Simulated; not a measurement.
## LiF (Fm-3m): Tl_Li-Te_F, q = −1

Aim: the structure, spin and electronic states of Tl_Li-Te_F in LiF (Fm-3m) with charge −1. The model is a cell of 54 host atoms with 1 Li and 1 F taken out and 1 Tl and 1 Te put in.

Calculated with an electronic-structure code; plane-wave PAW DFT, PBEsol; relaxation and single points of a defect supercell at fixed charge in a uniform background.

### Step 1. The starting structure

The cell holds 54 atoms: 26 Li, 26 F, 1 Te and 1 Tl. Cell: a = 8.499 Å, b = 8.499 Å, c = 8.499 Å, α = 60.0°, β = 60.0°, γ = 60.0°. It derives from LiF (space group Fm-3m). Nearest the centre at fractional (0.583, 0.583, 0.417): Te28 at 1.00 Å, Tl51 at 1.00 Å, Li33 at 2.24 Å, Li45 at 2.24 Å, F44 at 2.24 Å, F32 at 2.24 Å, Li35 at 2.24 Å, Li47 at 2.24 Å. The cell carries charge −1.

The host's dielectric constants go in as inputs: 2.09 for the electrons alone, 9.46 with the ions, from a response run on this crystal (DFPT, PBEsol) at that run's own cell.

The cell's shortest repeat is 8.5 Å.

### Step 2. Geometry, PBEsol

Each atom starts 0.05 Å or so off its site in a random direction: a symmetric start keeps its symmetry, and would miss off-centre moves and Jahn–Teller distortions. Forces are taken at one point at (¼, ¼, ¼). The cell holds 1 electron more than the neutral one, with a uniform background that keeps it neutral on the whole.

Input file qm1.relax/input.yaml:

```yaml
crystal:
  lattice:
    - [0.0, 6.00988155, 6.00988155]
    - [6.00988155, 0.0, 6.00988155]
    - [6.00988155, 6.00988155, 0.0]
  atoms:
    - { symbol: Li, position: [0.0, 0.0, 0.0] }
    - { symbol: F, position: [0.16666667, 0.16666667, 0.16666667] }
    - { symbol: Li, position: [0.0, 0.0, 0.33333333] }
    - { symbol: F, position: [0.16666667, 0.16666667, 0.5] }
    - { symbol: Li, position: [0.0, 0.0, 0.66666667] }
    - { symbol: F, position: [0.16666667, 0.16666667, 0.83333333] }
    - { symbol: Li, position: [0.0, 0.33333333, 0.0] }
    - { symbol: F, position: [0.16666667, 0.5, 0.16666667] }
    - { symbol: Li, position: [0.0, 0.33333333, 0.33333333] }
    - { symbol: F, position: [0.16666667, 0.5, 0.5] }
    - { symbol: Li, position: [0.0, 0.33333333, 0.66666667] }
    - { symbol: F, position: [0.16666667, 0.5, 0.83333333] }
    - { symbol: Li, position: [0.0, 0.66666667, 0.0] }
    - { symbol: F, position: [0.16666667, 0.83333333, 0.16666667] }
    - { symbol: Li, position: [0.0, 0.66666667, 0.33333333] }
    - { symbol: F, position: [0.16666667, 0.83333333, 0.5] }
    - { symbol: Li, position: [0.0, 0.66666667, 0.66666667] }
    - { symbol: F, position: [0.16666667, 0.83333333, 0.83333333] }
    - { symbol: Li, position: [0.33333333, 0.0, 0.0] }
    - { symbol: F, position: [0.5, 0.16666667, 0.16666667] }
    - { symbol: Li, position: [0.33333333, 0.0, 0.33333333] }
    - { symbol: F, position: [0.5, 0.16666667, 0.5] }
    - { symbol: Li, position: [0.33333333, 0.0, 0.66666667] }
    - { symbol: F, position: [0.5, 0.16666667, 0.83333333] }
    - { symbol: Li, position: [0.33333333, 0.33333333, 0.0] }
    - { symbol: F, position: [0.5, 0.5, 0.16666667] }
    - { symbol: Li, position: [0.33333333, 0.33333333, 0.33333333] }
    - { symbol: Te, position: [0.5, 0.5, 0.5] }
    - { symbol: Li, position: [0.33333333, 0.33333333, 0.66666667] }
    - { symbol: F, position: [0.5, 0.5, 0.83333333] }
    - { symbol: Li, position: [0.33333333, 0.66666667, 0.0] }
    - { symbol: F, position: [0.5, 0.83333333, 0.16666667] }
    - { symbol: Li, position: [0.33333333, 0.66666667, 0.33333333] }
    - { symbol: F, position: [0.5, 0.83333333, 0.5] }
    - { symbol: Li, position: [0.33333333, 0.66666667, 0.66666667] }
    - { symbol: F, position: [0.5, 0.83333333, 0.83333333] }
    - { symbol: Li, position: [0.66666667, 0.0, 0.0] }
    - { symbol: F, position: [0.83333333, 0.16666667, 0.16666667] }
    - { symbol: Li, position: [0.66666667, 0.0, 0.33333333] }
    - { symbol: F, position: [0.83333333, 0.16666667, 0.5] }
    - { symbol: Li, position: [0.66666667, 0.0, 0.66666667] }
    - { symbol: F, position: [0.83333333, 0.16666667, 0.83333333] }
    - { symbol: Li, position: [0.66666667, 0.33333333, 0.0] }
    - { symbol: F, position: [0.83333333, 0.5, 0.16666667] }
    - { symbol: Li, position: [0.66666667, 0.33333333, 0.33333333] }
    - { symbol: F, position: [0.83333333, 0.5, 0.5] }
    - { symbol: Li, position: [0.66666667, 0.33333333, 0.66666667] }
    - { symbol: F, position: [0.83333333, 0.5, 0.83333333] }
    - { symbol: Li, position: [0.66666667, 0.66666667, 0.0] }
    - { symbol: F, position: [0.83333333, 0.83333333, 0.16666667] }
    - { symbol: Tl, position: [0.66666667, 0.66666667, 0.33333333] }
    - { symbol: F, position: [0.83333333, 0.83333333, 0.5] }
    - { symbol: Li, position: [0.66666667, 0.66666667, 0.66666667] }
    - { symbol: F, position: [0.83333333, 0.83333333, 0.83333333] }
  host:
    repeats: [3, 3, 3]
    atoms:
      - { symbol: Li, position: [0.0, 0.0, 0.0] }
      - { symbol: F, position: [0.5, 0.5, 0.5] }
total_charge: -1
basis:
  ecutwfc: 420
  xc_grid: 2
hamiltonian:
  xc: pbesol
  pseudopotentials: { kind: paw, paw: { folder: soft_1 }, xc_functional: pbe }
kpoints:
  mp_grid: { grid: [1, 1, 1], shift: [0.25, 0.25, 0.25] }
scf:
  occupations: { method: fixed }
  max_iter: 100
output:
  forces: true
  charged_corrections:
    epsilon: 2.09
    static_epsilon: 9.46
    defect_position: [0.583333, 0.583333, 0.416667]
relax:
  f_tol: 0.02
  max_steps: 80
  random_displacement: { amplitude: 0.05, seed: 6546 }
checkpoint:
  write: "../qm1.relax.run"
  compress: false
  write_wavefunctions: true
  write_every: 100000
```

Run with:

```sh
> dft run input.yaml --threads 4 --pin off --max-ram 7536MiB --backend cpu --events-out ev --progress --plain --runs-dir out
```

Numbers of over 12 decimals in the logs are rounded to 6 here.

Log:

```text
[... repeated set-up lines and file paths are left out, and long positions are rounded to six places ...]
Engine: dft, aarch64-unknown-linux-gnu
Pseudopotentials: kind: paw
Pseudopotential: Li, paw, valence charge 3, recommended cutoff 420 eV (normal), soft_1/Li.paw
Pseudopotential: F, paw, valence charge 7, recommended cutoff 420 eV (normal), soft_1/F.paw
Pseudopotential: Te, paw, valence charge 16, recommended cutoff 420 eV (normal), soft_1/Te.paw
Pseudopotential: Tl, paw, valence charge 13, recommended cutoff 420 eV (normal), soft_1/Tl.paw
Functional definition: PBEsol
  exchange = pbesol_x
  correlation = pbesol_c
Crystal: 54 atoms, lattice volume = 434.138 Å³
Basis set: ecut = 420 eV, 8441 PW (Γ), exchange–correlation on 120×120×120 points (8 copies of the dense FFT grid, shifted against one another)
Bands: 199, of which v1, the nominal top of the filled ones, is band 145 counted from 1 (144 counted from 0)
Symmetry: 1 space group operations
k-points: 1
Non-local potential: Li, projectors of the file, l = 0: 3, l = 1: 2, l = 2: 1
Non-local potential: F, projectors of the file, l = 0: 2, l = 1: 2, l = 2: 1
Non-local potential: Te, projectors of the file, l = 0: 2, l = 1: 2, l = 2: 2, l = 3: 1
Non-local potential: Tl, projectors of the file, l = 0: 2, l = 1: 2, l = 2: 2, l = 3: 1
PAW form: soft (Blöchl's): semilocal exchange-correlation on the pseudo side does not see the compensation charge
PAW frozen core: F, regenerated for the run's functional, and the local potential with it (the file was generated under x = pbe(κ = 0.804, μ = 0.219515), c = pbe(β = 0.066725))
PAW frozen core: Te, regenerated for the run's functional, and the local potential with it (the file was generated under x = pbe(κ = 0.804, μ = 0.219515), c = pbe(β = 0.066725))
PAW frozen core: Tl, regenerated for the run's functional, and the local potential with it (the file was generated under x = pbe(κ = 0.804, μ = 0.219515), c = pbe(β = 0.066725))
PAW one-centre angular grid: Li, 110 points (default); XC on 64 Gauss nodes
PAW one-centre angular grid: F, 110 points (default); XC on 64 Gauss nodes
PAW one-centre angular grid: Te, 590 points (default); XC on 64 Gauss nodes
PAW one-centre angular grid: Tl, 590 points (default); XC on 64 Gauss nodes
Initial density: superposition of atomic densities (chi_scale 0.1, normalization cell, long waves 29 % of neutral atoms scaled as one to the charged cell's electrons (reshape's long-wave potential 1.29 eV rms, cloud 2.02 Å wide))
Initial wavefunctions: pseudopotential atomic-orbital guess
Functional: x = pbesol(κ = 0.804, μ = 0.123457), c = pbesol(β = 0.046)
SCF iter   1: F=—  HF=-44369.111570 eV  |F-HF|=—  |Δ(HF+E_count)|=         —  Δρ=1.21e-1  dr2=1.19e2  ethr=3.10e-3  ⟨swp⟩=9.0  Hψ=790  notcnv=0  defer=52
preconditioner: auto → Resta (q_TF=auto, 2.551 Å⁻¹)  ε∞=3.0  [insulator: Δε(μ)=1.352 eV  Ē_g=18.828 eV  n_scr=112 (ndim 8)  ℏωp=26.9 eV  f_vac=0.000  ε∞_Penn≈3.0]
SCF iter   2: F=—  HF=-44338.031926 eV  |F-HF|=—  |Δ(HF+E_count)|=    3.11e1  Δρ=5.05e-2  dr2=1.55e1  ethr=3.10e-3  ⟨swp⟩=5.0  Hψ=343  notcnv=0  defer=52
SCF iter   3: F=—  HF=-44333.979515 eV  |F-HF|=—  |Δ(HF+E_count)|=    4.05e0  Δρ=1.89e-2  dr2=2.52e0  ethr=3.10e-3  ⟨swp⟩=3.0  Hψ=326  notcnv=0  defer=51
SCF iter   4: F=—  HF=-44333.166696 eV  |F-HF|=—  |Δ(HF+E_count)|=   8.13e-1  Δρ=5.60e-3  dr2=1.40e-1  ethr=8.69e-4  ⟨swp⟩=3.0  Hψ=227  notcnv=0  defer=50
SCF iter   5: F=—  HF=-44333.150966 eV  |F-HF|=—  |Δ(HF+E_count)|=   1.57e-2  Δρ=2.10e-3  dr2=1.57e-2  ethr=4.84e-5  ⟨swp⟩=3.0  Hψ=327  notcnv=0  defer=52
SCF iter   6: F=—  HF=-44333.152419 eV  |F-HF|=—  |Δ(HF+E_count)|=   1.45e-3  Δρ=1.01e-3  dr2=3.18e-3  ethr=5.40e-6  ⟨swp⟩=3.0  Hψ=270  notcnv=0  defer=52
SCF iter   7: F=—  HF=-44333.152480 eV  |F-HF|=—  |Δ(HF+E_count)|=   6.15e-5  Δρ=3.06e-4  dr2=2.94e-4  ethr=1.09e-6  ⟨swp⟩=2.0  Hψ=268  notcnv=0  defer=52
SCF iter   8: F=—  HF=-44333.152462 eV  |F-HF|=—  |Δ(HF+E_count)|=   1.82e-5  Δρ=7.86e-5  dr2=2.81e-5  ethr=1.01e-7  ⟨swp⟩=2.0  Hψ=266  notcnv=0  defer=52
SCF iter   9: F=-44333.152465 eV  HF=-44333.152469 eV  |F-HF|=3.54e-6  |Δ(HF+E_count)|=   6.83e-6  Δρ=3.76e-5  dr2=5.04e-6  ethr=3.45e-9  ⟨swp⟩=5.0  Hψ=609  notcnv=0
SCF 1 converged in 9 iterations: F = -44333.152465 eV  dr2 = 5.04e-6
  greatest PAW one-centre occupation: 1.000 electrons in one spin orbital (limit 2), on the Li atom at site 46 (counted from 0), in its partial waves of l = 0
relax step   1: F+E_penalty+E_count = -44333.15246537 eV  Δ(F+E_penalty+E_count) = +0.000e0 eV  max|allowed force component| = 1.974e1 eV/Å  Δτ_max = 0.0000 Å  (9 SCF iters, dr2 threshold 1.00e-5 eV, accepted)
[... the SCF cycles and remarks between the steps are left out from here to the last step ...]
relax step   2: F+E_penalty+E_count = -44341.62383675 eV  Δ(F+E_penalty+E_count) = -8.471e0 eV  max|allowed force component| = 1.010e1 eV/Å  Δτ_max = 0.1949 Å  (7 SCF iters, dr2 threshold 1.00e-4 eV, accepted)
relax step   3: F+E_penalty+E_count = -44346.37507688 eV  Δ(F+E_penalty+E_count) = -4.751e0 eV  max|allowed force component| = 5.795e0 eV/Å  Δτ_max = 0.1949 Å  (6 SCF iters, dr2 threshold 1.00e-4 eV, accepted)
relax step   4: F+E_penalty+E_count = -44349.22551084 eV  Δ(F+E_penalty+E_count) = -2.850e0 eV  max|allowed force component| = 2.312e0 eV/Å  Δτ_max = 0.2000 Å  (6 SCF iters, dr2 threshold 1.00e-4 eV, accepted)
relax step   5: F+E_penalty+E_count = -44349.87839680 eV  Δ(F+E_penalty+E_count) = -6.529e-1 eV  max|allowed force component| = 3.735e-1 eV/Å  Δτ_max = 0.1499 Å  (6 SCF iters, dr2 threshold 1.00e-4 eV, accepted)
relax step   6: F+E_penalty+E_count = -44350.04035491 eV  Δ(F+E_penalty+E_count) = -1.620e-1 eV  max|allowed force component| = 3.242e-1 eV/Å  Δτ_max = 0.2000 Å  (6 SCF iters, dr2 threshold 8.72e-6 eV, accepted)
relax step   7: F+E_penalty+E_count = -44350.13166640 eV  Δ(F+E_penalty+E_count) = -9.131e-2 eV  max|allowed force component| = 4.900e-1 eV/Å  Δτ_max = 0.2000 Å  (7 SCF iters, dr2 threshold 6.57e-6 eV, accepted)
relax step   8: F+E_penalty+E_count = -44350.25714523 eV  Δ(F+E_penalty+E_count) = -1.255e-1 eV  max|allowed force component| = 5.566e-1 eV/Å  Δτ_max = 0.2000 Å  (6 SCF iters, dr2 threshold 1.00e-4 eV, accepted)
relax step   9: F+E_penalty+E_count = -44350.38547147 eV  Δ(F+E_penalty+E_count) = -1.283e-1 eV  max|allowed force component| = 2.540e-1 eV/Å  Δτ_max = 0.1950 Å  (5 SCF iters, dr2 threshold 1.00e-4 eV, accepted)
relax step  10: F+E_penalty+E_count = -44350.50278707 eV  Δ(F+E_penalty+E_count) = -1.173e-1 eV  max|allowed force component| = 7.592e-2 eV/Å  Δτ_max = 0.2000 Å  (6 SCF iters, dr2 threshold 1.34e-5 eV, accepted)
relax step  11: F+E_penalty+E_count = -44350.53252109 eV  Δ(F+E_penalty+E_count) = -2.973e-2 eV  max|allowed force component| = 4.010e-2 eV/Å  Δτ_max = 0.1180 Å  (8 SCF iters, dr2 threshold 5.15e-7 eV, accepted)
relax step  12: F+E_penalty+E_count = -44350.53124583 eV  Δ(F+E_penalty+E_count) = +1.275e-3 eV  max|allowed force component| = 1.052e-1 eV/Å  Δτ_max = 0.1136 Å  (8 SCF iters, rejected (line search))
relax step  13: F+E_penalty+E_count = -44350.53866722 eV  Δ(F+E_penalty+E_count) = -6.146e-3 eV  max|allowed force component| = 2.124e-2 eV/Å  Δτ_max = 0.0568 Å  (8 SCF iters, accepted)
relax step  14: F+E_penalty+E_count = -44350.53737901 eV  Δ(F+E_penalty+E_count) = +1.288e-3 eV  max|allowed force component| = 9.056e-2 eV/Å  Δτ_max = 0.0699 Å  (8 SCF iters, rejected (line search))
relax step  15: F+E_penalty+E_count = -44350.53976794 eV  Δ(F+E_penalty+E_count) = -1.101e-3 eV  max|allowed force component| = 9.492e-2 eV/Å  Δτ_max = 0.0323 Å  (7 SCF iters, accepted)
relax step  16: F+E_penalty+E_count = -44350.53804367 eV  Δ(F+E_penalty+E_count) = +1.724e-3 eV  max|allowed force component| = 2.030e-1 eV/Å  Δτ_max = 0.0393 Å  (6 SCF iters, dr2 threshold 2.53e-6 eV, rejected (line search))
SCF iter   1: F=—  HF=-44350.545760 eV  |F-HF|=—  |Δ(HF+E_count)|=         —  Δρ=3.27e-3  dr2=3.91e-2  ethr=1.37e-4  ⟨swp⟩=5.0  Hψ=381  notcnv=0  defer=52
SCF iter   2: F=—  HF=-44350.538941 eV  |F-HF|=—  |Δ(HF+E_count)|=   6.82e-3  Δρ=1.39e-3  dr2=4.63e-3  ethr=1.35e-5  ⟨swp⟩=2.0  Hψ=328  notcnv=0  defer=52
SCF iter   3: F=—  HF=-44350.539702 eV  |F-HF|=—  |Δ(HF+E_count)|=   7.62e-4  Δρ=3.99e-4  dr2=3.48e-4  ethr=1.59e-6  ⟨swp⟩=2.0  Hψ=274  notcnv=0  defer=52
SCF iter   4: F=—  HF=-44350.539915 eV  |F-HF|=—  |Δ(HF+E_count)|=   2.13e-4  Δρ=2.43e-4  dr2=1.40e-4  ethr=1.20e-7  ⟨swp⟩=2.0  Hψ=277  notcnv=0  defer=51
SCF iter   5: F=—  HF=-44350.539863 eV  |F-HF|=—  |Δ(HF+E_count)|=   5.21e-5  Δρ=2.76e-5  dr2=2.49e-6  ethr=4.82e-8  ⟨swp⟩=2.0  Hψ=260  notcnv=0  defer=47
SCF iter   6: F=—  HF=-44350.540432 eV  |F-HF|=—  |Δ(HF+E_count)|=   5.69e-4  Δρ=1.24e-5  dr2=4.46e-7  ethr=8.57e-10  ⟨swp⟩=2.0  Hψ=298  notcnv=0  defer=47
SCF iter   7: F=-44350.540432 eV  HF=-44350.540432 eV  |F-HF|=3.93e-8  |Δ(HF+E_count)|=   2.19e-8  Δρ=5.48e-6  dr2=7.59e-8  ethr=3.45e-11  ⟨swp⟩=4.0  Hψ=595  notcnv=0
SCF 17 converged in 7 iterations: F = -44350.540432 eV  dr2 = 7.59e-8
relax step  17: F+E_penalty+E_count = -44350.54043211 eV  Δ(F+E_penalty+E_count) = -6.642e-4 eV  max|allowed force component| = 3.727e-3 eV/Å  Δτ_max = 0.0107 Å  (7 SCF iters, accepted)
NSCF: frozen V_eff on 1 k-points
the band table was solved once a step of the walk had ended and its energy, with any forces and stress, was formed, with the checks that follow a solve (944 applications of the Hamiltonian). They found nothing against the state; [...]
SCF converged after 7 iterations
Free energy (F): -44350.540432 eV
Harris-Foulkes:  -44350.540432 eV  (|F-HF|=3.93e-8)
Internal energy: -44350.540432 eV  (E = F + TS)
E sigma→0 (E₀):  -44350.540432 eV
Fermi energy:    7.067112 eV
--- Per-component energies (eV) ---
  E_band       = -2949.147390
  E_kinetic    = 6115.614916
  E_local      = -18466.214839  (includes V_loc(G=0)·N_el)
  E_nonlocal   = 2177.182997
  E_hartree    = 6672.913769
  E_xc         = -2563.539353
  E_vxc        = -3142.798267  (∫ρ·V_xc dr)
  E_paw        = -20387.737578  (= ΣΔE_a)
  E_vpaw       = -2978.780017  (= ΣTr[D̂ρ^β])
  E_aug_tail   = 0.025292  (compensation charges beyond the density's cutoff)
  E_ewald      = -17900.302289
  E_core_change = 1.516653  (= ΣΔE_core)
  E_smearing   = -0.000000  (= −TS)
  E_closure    = 0.000000  (closes the sum)
  E_deformation_potential = -17.305482  (in the stress; not in F)
  Σ components = -44350.540432   (vs F -44350.540432, Δ=0.00e0)
--- Forces (eV/Å), atoms counted from 1 ---
  atom   1  Li     0.00014873    -0.00038038    -0.00167458
  atom   2  F     -0.00041270     0.00021807     0.00035538
  [... 25 atoms left out ...]
  atom  28  Te     0.00035370    -0.00122933     0.00090743
  [... 3 atoms left out ...]
  atom  32  F      0.00025360    -0.00149940    -0.00090279
  atom  33  Li    -0.00091819    -0.00057361     0.00164720
  atom  34  F      0.00130031    -0.00022180    -0.00088632
  atom  35  Li     0.00143467     0.00078864     0.00372645
  [... 8 atoms left out ...]
  atom  44  F     -0.00032118     0.00129417    -0.00148135
  atom  45  Li    -0.00150839     0.00021716     0.00047715
  atom  46  F      0.00041187     0.00112878    -0.00201987
  atom  47  Li     0.00041660     0.00081484     0.00249986
  [... 3 atoms left out ...]
  atom  51  Tl     0.00012030     0.00119952     0.00182224
  [... 3 atoms left out ...]
  max |Σ_I F_I| component: 1.56e-4 eV/Å
--- Charged-cell corrections in eV (Makov–Payne, q = -1.000 e, ε = 9.460) ---
  F (periodic)     = -44350.540432  (uncorrected; the corrections below are reported, never added to it)
  E_corr1          = +0.290309  (monopole, q²α_M/2εL)
  F Makov-Payne    = -44350.250123  (F + E_corr1; no measured alignment; for a localised charge, not one spread in a band: unchecked)
  no potential alignment in this run, which stands beside a crystal: run the host's input off dft write-host-input, and read the two finished runs by dft place-levels (neither reads a slab, a wire or a sheet, whose cell leaves a vacuum)
--- Band table (eV) ---
  k-point 0: bands = ["-38.1637", "-38.0877", "-38.0592", "-38.0208", [... 191 left out ...] "19.5767", "19.7986", "19.8918", "20.1043"]
--- Relaxed structure (17 steps of the walk, 14 accepted, 0 SCFs on fresh bases) ---
  F+E_penalty+E_count = -44350.54043211 eV   max|allowed force component| = 3.727e-3 eV/Å
  atoms:
    - { symbol: Li, position: [0.019673, 0.017073, -0.028808] }
    - { symbol: F, position: [0.179840, 0.175184, 0.143630] }
    [... 25 atoms left out ...]
    - { symbol: Te, position: [0.440045, 0.453277, 0.529968] }
    [... 3 atoms left out ...]
    - { symbol: F, position: [0.475470, 0.838167, 0.145509] }
    - { symbol: Li, position: [0.288646, 0.725843, 0.312320] }
    - { symbol: F, position: [0.436709, 0.853076, 0.542137] }
    - { symbol: Li, position: [0.314168, 0.675217, 0.703631] }
    [... 8 atoms left out ...]
    - { symbol: F, position: [0.838555, 0.466420, 0.150446] }
    - { symbol: Li, position: [0.685951, 0.312706, 0.289589] }
    - { symbol: F, position: [0.841526, 0.437653, 0.560624] }
    - { symbol: Li, position: [0.686426, 0.292440, 0.689222] }
    [... 3 atoms left out ...]
    - { symbol: Tl, position: [0.673652, 0.664745, 0.348529] }
    [... 3 atoms left out ...]
```

Run time: 73 s. Hardware: 4 threads of Arm Neoverse V1, shared host; peak memory 0.89 GiB; 4.5 min of CPU time.

The steps of the relaxation:

```
step  energy less that of the first step (eV)  largest force component (eV/Å)
   1                                   0.0000                         19.7378
   2                                  -8.4714                         10.0963
   3                                 -13.2226                          5.7954
   4                                 -16.0730                          2.3124
   5                                 -16.7259                          0.3735
   6                                 -16.8879                          0.3242
   7                                 -16.9792                          0.4900
   8                                 -17.1047                          0.5566
   9                                 -17.2330                          0.2540
  10                                 -17.3503                          0.0759
  11                                 -17.3801                          0.0401
  12                                 -17.3788                          0.1052
  13                                 -17.3862                          0.0212
  14                                 -17.3849                          0.0906
  15                                 -17.3873                          0.0949
  16                                 -17.3856                          0.2030
  17                                 -17.3880                          0.0037
```

Relaxation steps 12, 14, 16 were tried and not accepted.

The atoms that moved most (Å, from the sites as typed, ahead of the random displacement, the mean shift of all atoms taken out):

```
atom      dx      dy      dz  length
Li29   0.763   0.817  -0.546   1.244
Te28  -0.092  -0.175  -0.640   0.670
 F46  -0.002   0.419  -0.325   0.530
 F50  -0.050  -0.055   0.507   0.512
 F10   0.073  -0.472  -0.100   0.488
 F34   0.380  -0.122  -0.261   0.477
Li33   0.238  -0.390   0.088   0.465
 F22  -0.445  -0.015  -0.061   0.449
```

The largest force component ends at 0.0037 eV/Å, within the tolerance of 0.02 eV/Å. The energy fell by 17.39 eV, counted from the randomly displaced start.

The atoms nearest to the centre after the run:

```
atom  distance (Å)
Tl51         1.044
Te28         1.656
 F32         2.445
 F44         2.449
 F34         2.491
 F46         2.510
Li35         2.516
Li47         2.526
Li33         2.577
```

[end of part 1 of 2]

[Logs are printed without paths, hosts, clocks, repeated set-up lines and the standing remarks that a program may print on its own settings, such as how far it seeks lower states.]

[Hosts, paths, dates, database ids (printed as entryN), source tags and the programs' standing remarks are cut or masked in the printed files.]

[A defect's name tells the site on which it was built; relaxed atoms can leave that site.]

[For some hosts the program warned that the k-mesh of the response run may be too coarse for force constants and the static dielectric constant; such warnings are not shown here.]
